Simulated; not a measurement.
# SiC (F-43m): H_i (bond centre, by C), q = 0, part 2 of 2

Aim: the structure, spin and electronic states of H_i (bond centre, by C) in SiC (F-43m) with charge 0. The model is a cell of 54 host atoms with 1 H put in.

Plane-wave PAW DFT, r2SCAN; relaxation and single points of a defect supercell.

So far: The structure; Relaxing the atoms, r2SCAN.

### 2. Relaxing the atoms, r2SCAN (continued)

Level of this step: plane-wave PAW DFT, r2SCAN; relaxation of all atoms of a defect supercell; PAW set soft_1.

Step by step:

```
step  energy less that of the first step (eV)  largest force component (eV/Å)
   1                                   0.0000                         25.0079
   2                                  -6.4849                         10.8493
   3                                  -7.9696                          7.4101
   4                                  -9.8736                          2.4715
   5                                 -10.3108                          1.0497
   6                                 -10.3738                          0.1685
   7                                 -10.3804                          0.0496
   8                                 -10.3809                          0.0222
   9                                 -10.3810                          0.0057
```

The atoms that moved most (Å, from the sites as typed, ahead of the random displacement, the mean shift of all atoms taken out):

```
atom      dx      dy      dz  length
Si29   0.356   0.341  -0.342   0.600
 C28  -0.157  -0.146   0.147   0.260
 H55  -0.207  -0.014   0.009   0.208
Si27  -0.051  -0.052   0.008   0.073
Si45  -0.050  -0.008   0.051   0.072
 C12   0.035  -0.028  -0.027   0.052
 C30   0.033   0.027   0.029   0.052
 C24  -0.016   0.033  -0.031   0.048
```

The largest force component ends at 0.0057 eV/Å, within the tolerance of 0.02 eV/Å. The energy fell by 10.38 eV, counted from the randomly displaced start.

Neighbours of H55 at the end:

```
atom  distance (Å)
 C28         1.081
Si29         1.685
Si27         2.297
Si45         2.301
 C24         2.398
Si33         2.459
 C12         2.573
 C30         2.576
```

Among the bonds that opened: Si29–C28 1.89 to 2.75 Å.

### 3. Single point

This run also reports how far each state near the gap is spread, and the spin density at the nuclei.

The input, q0_M1.point/input.yaml:

```yaml
crystal:
  checkpoint: "../q0_M1.relax.run"
  host: checkpoint
basis:
  ecutwfc: 500
  xc_grid: 2
hamiltonian:
  xc: r2scan
  pseudopotentials: { kind: paw, paw: { folder: soft_1 } }
kpoints:
  mp_grid: { grid: [2, 2, 2], shift: [0.5, 0.5, 0.5] }
magnetization:
  spin_polarized: true
  initial_magnetization: 1
  spin_locking: { lock_magnetization: hard }
scf:
  occupations: { method: fixed }
  max_iter: 60
output:
  forces: true
  eigenvalues: true
  charged_corrections:
    epsilon: 7.06
    static_epsilon: 10.43
    defect_position: [0.375, 0.375, 0.541667]
  eigenstates: { localisation: true }
  populations: true
  efg: {}
checkpoint:
  read: "../q0_M1.relax.run"
  write: "../q0_M1.point.run"
  compress: false
  write_wavefunctions: false
  write_every: 100000
```

Launch:

```sh
$ dft run input.yaml --threads 4 --pin off --max-ram 7536MiB --backend cpu --events-out ev --progress --plain --runs-dir out
```

Numbers of over 12 decimals in the logs are rounded to 6 here.

The program printed:

```text
[...]
crystal.checkpoint: the structure is that of <dir>, a `relax` run, at its step 9: its result, under r2scan at a charge of 0 e; 55 atoms read, 0 with a starting moment; crystal.structure_sha256 for this input is
[...]
Crystal: 55 atoms, lattice volume = 558.142 Å³
Basis set: ecut = 500 eV, 14163 PW (Γ), exchange–correlation on 144×144×144 points (8 copies of the dense FFT grid, shifted against one another)
Bands: 164, of which v1, the nominal top of the filled ones, is band 109 counted from 1 (108 counted from 0)
Symmetry: 1 space group operations
[...]
k-points: 4 of 8 (time reversal used)
[...]
Stability of the state it starts from, as read at its close in the collinear treatment: not read, because the mixer in use, unlike msr1, does not test its closes by its own steps (another_mixer); its run was given moments
Starting moments: Σ|m| = 1 μB on 55 of 55 sites; this step starts from the density that it was given
[...]
SCF iter   1: F=—  HF=-24078.905039 eV  |F-HF|=—  |Δ(HF+E_count)|=         —  Δρ=2.77e-7 (↑2.77e-7 ↓2.75e-7)  dr2=1.07e-9  dr2_τ=1.26e-11  dr2_m=6.65e-13  M=1.000 μB ∫|m|=1.097 μB  β_m=1.20  ethr=1.62e-12  ⟨swp⟩=3.6  Hψ=3071  notcnv=0
[...]
SCF iter   2: F=-24078.905039 eV  HF=-24078.905039 eV  |F-HF|=3.97e-10  |Δ(HF+E_count)|=  3.75e-10  Δρ=2.07e-7 (↑2.06e-7 ↓2.07e-7)  dr2=6.38e-10  dr2_τ=6.77e-12  dr2_m=1.34e-14  M=1.000 μB ∫|m|=1.097 μB  ethr=1.00e-12  ⟨swp⟩=1.2  Hψ=1346  notcnv=0
SCF 1 converged in 2 iterations: F = -24078.905039 eV  dr2 = 6.38e-10
[...]
this state was not tested for a lower state beside it, because the mixer in use, unlike msr1, does not test its closes by its own steps (another_mixer; see scf.mixing.algorithm and scf.lower_state_search)
SCF converged after 2 iterations
Magnetization: 1.0000 μB (109.0000 up, 108.0000 down)
Absolute magnetization: 1.1004 μB (∫|ρ↑−ρ↓|, with the PAW one-centre terms)
[...]
Per-site moments (μB) at R_I (Å): [(0.00196774, 0.776092), (0.00735013, 0.774567), (0.00303726, 0.774567), [... 52 left out ...]
Free energy (F): -24078.905039 eV
[...]
Internal energy: -24078.905039 eV  (E = F + TS)
E sigma→0 (E₀):  -24078.905039 eV
Fermi energy:    11.007021 (↑ 11.007021, ↓ 9.251182) eV
[...]
--- Forces (eV/Å), atoms counted from 1 ---
  atom   1  Si     0.00122467     0.00130226     0.00150338
  atom   2  C     -0.00090825    -0.00095231    -0.00157864
  [... 7 atoms left out ...]
  atom  10  C      0.00161982     0.00058555     0.00081538
  [... 1 atom left out ...]
  atom  12  C      0.00201386    -0.00058967    -0.00270402
  [... 11 atoms left out ...]
  atom  24  C     -0.00066556     0.00035631    -0.00443932
  [... 2 atoms left out ...]
  atom  27  Si    -0.00428263    -0.00325478    -0.00297562
  atom  28  C      0.00110124    -0.00088136    -0.00038487
  atom  29  Si     0.00120077     0.00395827    -0.00246086
  atom  30  C      0.00316127     0.00062453     0.00052336
  [... 2 atoms left out ...]
  atom  33  Si     0.00200804    -0.00400073     0.00561317
  [... 11 atoms left out ...]
  atom  45  Si    -0.00295468     0.00337804     0.00328976
  [... 9 atoms left out ...]
  atom  55  H      0.00015774    -0.00155730     0.00223991
  max |Σ_I F_I| component: 5.72e-3 eV/Å
--- PAW observables at the nuclei: V_zz in 10²¹ V/m², potentials from the cell's mean, atoms counted from 1 ---
  [... 18 lines on atoms farther from the defect left out ...]
  atom  10  C  V_zz =    -0.088121   η = 0.4164   by run symmetry: allowed
            electrostatic potential = -418.542664 V   contact ρ = 865.477693 e/Å³   contact ρ_s (e/Å³): all electrons +0.040485, valence +0.038491
  [... 2 lines on atoms farther from the defect left out ...]
  atom  12  C  V_zz =    +0.725770   η = 0.0596   by run symmetry: allowed
[...]
atom  24  C  V_zz =    +0.692245   η = 0.1026   by run symmetry: allowed
[...]
atom  27  Si V_zz =    -0.763792   η = 0.3066   by run symmetry: allowed
[...]
atom  28  C  V_zz =    +2.321339   η = 0.0338   by run symmetry: allowed
[...]
atom  29  Si V_zz =    +6.128791   η = 0.0555   by run symmetry: allowed
[...]
atom  30  C  V_zz =    +0.729025   η = 0.0193   by run symmetry: allowed
[...]
atom  33  Si V_zz =    -0.594490   η = 0.3359   by run symmetry: allowed
[...]
atom  45  Si V_zz =    -0.769721   η = 0.4598   by run symmetry: allowed
[...]
atom  55  H  V_zz =    +3.997841   η = 0.0036   by run symmetry: allowed
[...]
--- Band table (eV; the first three rows and the last of 8) ---
[...]
[... further k-points left out ...]
--- Löwdin populations: 55 sites ---
  site symbol       q [e]    m [muB]
     0     Si      2.9496     0.0102
     1      C      4.9713     0.0120
  [... 7 atoms left out ...]
     9      C      4.9724     0.0031
  [... 1 atom left out ...]
    11      C      4.9754     0.0167
  [... 11 atoms left out ...]
    23      C      4.9708     0.0134
  [... 2 atoms left out ...]
    26     Si      2.9298     0.0101
    27      C      4.8612     0.0283
    28     Si      3.0486     0.3216
    29      C      4.9759     0.0183
  [... 2 atoms left out ...]
    32     Si      2.9364     0.0099
  [... 11 atoms left out ...]
    44     Si      2.9303     0.0108
  [... 9 atoms left out ...]
    54      H      0.8733    -0.0017
  spilling = 0.010537 (of n_electrons = 217.000000)
```

The job ended after 45 s (4 threads of Arm Neoverse V2, shared host; peak memory 2.7 GiB; 2.9 min of CPU time).

From eigenstates.tsv, first k-point; energies on the run's zero. The participation number counts the atoms that a state is spread over, of 55; bands count from 0.

```
spin  band  energy (eV)  occupation  participation  largest share on  share
down   102        8.561        1.00           36.6               C22   0.05
down   103        8.606        1.00           41.4               C14   0.04
down   104        8.719        1.00           42.7               C32   0.04
down   105        8.737        1.00           41.9               C44   0.04
down   106        9.236        1.00           39.7               C38   0.04
down   107        9.251        1.00           40.5               C14   0.04
down   108       11.677        0.00           20.0              Si29   0.18
down   109       12.286        0.00           49.9              Si49   0.03
down   110       12.341        0.00           49.5               Si3   0.03
down   111       12.679        0.00           46.2              Si29   0.04
down   112       13.017        0.00           52.3              Si35   0.03
  up   103        8.588        1.00           41.0               C52   0.04
  up   104        8.707        1.00           42.7               C32   0.04
  up   105        8.722        1.00           42.2               C44   0.04
  up   106        9.222        1.00           39.4               C52   0.04
  up   107        9.238        1.00           40.3               C14   0.04
  up   108       10.782        1.00           12.9              Si29   0.24
  up   109       12.235        0.00           49.9              Si49   0.03
  up   110       12.291        0.00           49.5               Si3   0.03
  up   111       12.576        0.00           47.0               Si5   0.04
  up   112       12.957        0.00           52.2              Si35   0.03
  up   113       13.064        0.00           49.3              Si47   0.03
```

Under r2SCAN at the first k-point of a 2×2×2 shifted mesh, the highest filled state is spin up, spread over 13 of 55 atoms, and the lowest empty one, 0.89 eV above it, is spin down, spread over 20 of 55 atoms.

Valence electrons by atom (Löwdin), nearest atoms first, with the excess over far atoms of the same element, which can also hold differences between inequivalent host sites (the log counts sites from 0):

```
atom  distance from the centre (Å)  electrons  excess
 H55                          0.21      0.873       -
 C28                          1.21      4.861  -0.113
Si29                          1.54      3.049   0.098
 C12                          2.42      4.975   0.001
Si33                          2.42      2.936  -0.014
 C30                          2.42      4.976   0.001
 C24                          2.42      4.971  -0.004
Si27                          2.45      2.930  -0.020
```

The largest moments in the atoms' spheres: Si29 0.05, C26 0.01, C30 0.01, C12 0.01, C44 0.01, C32 0.01 μB.

Isotropic hyperfine couplings from the contact spin densities (Fermi contact term with core polarisation, no dipolar part), the largest:

```
atom  isotope  distance from the centre (Å)  contact spin density (e/Å³)  A (MHz)
Si29     29Si                          1.54                        0.962   -126.7
 C28      13C                          1.21                        0.226     37.7
 C44      13C                          3.93                        0.187     31.1
 C32      13C                          3.91                        0.185     30.9
 C26      13C                          3.93                        0.176     29.2
 C12      13C                          2.42                        0.155     25.8
 C30      13C                          2.42                        0.148     24.6
 C24      13C                          2.42                        0.143     23.8
  C8      13C                          4.47                        0.121     20.2
 C18      13C                          3.89                        0.118     19.6
```

From the caveats of place-levels on the r2SCAN run of this state at a 2×2×2 shifted mesh, each cut to its opening words:

- charge 0 (1 μB): flagged: stability check not made

### 4. Summary of results

* charge: 0
* total moment: 1.00 μB, locked in the input
* energy gained in the first finished relaxation of this state as set up: 10.38 eV, from the start as set up
* largest displacement from the places given at the start: 0.60 Å
* neighbours of H55: C 1.08, Si 1.68, Si 2.30, Si 2.30, C 2.40, Si 2.46 Å
* highest filled state at the first k-point: spin up, spread over 13 of 55 atoms
* lowest empty state at the first k-point: 0.89 eV above it, spin down, spread over 20 of 55 atoms

What this shows: At charge 0 the cell relaxes by 10.38 eV from its start (a figure that depends in part on that start) in its first finished relaxation; after the last one (r2SCAN) atoms stand up to 0.60 Å from the places given at the start; at the first k-point the highest filled state is spread over 13 of 55 atoms and the lowest empty one lies 0.89 eV above it. place-levels (r2SCAN) holds charge 0 at 1 μB, and puts (+1/0) at 1.87 eV and (0/−1) at 2.00 eV (with band filling) above the valence top, with a gap of 1.71 eV. The energy fell by 10.381 eV from the randomly displaced start; against the sites as typed, Si29 ends farthest off, by 0.60 Å, once the mean shift is taken out. Under r2SCAN the spin or a carrier reads as spread out; as far as it is, those hyperfine couplings shrink as the cell grows and aren't those of a centre alone. Keep in mind: r2SCAN makes the gap too small and tends to spread out bound carriers.

[Logs are printed without paths, hosts, clocks, repeated set-up lines and the standing remarks that a program may print on its own settings, such as how far it seeks lower states.]

[Hosts, paths, dates, database ids (printed as entryN), source tags and the programs' standing remarks are cut or masked in the printed files.]

[A defect's name tells the site on which it was built; relaxed atoms can leave that site.]

[For some hosts the program warned that the k-mesh of the response run may be too coarse for force constants and the static dielectric constant; such warnings are not shown here.]
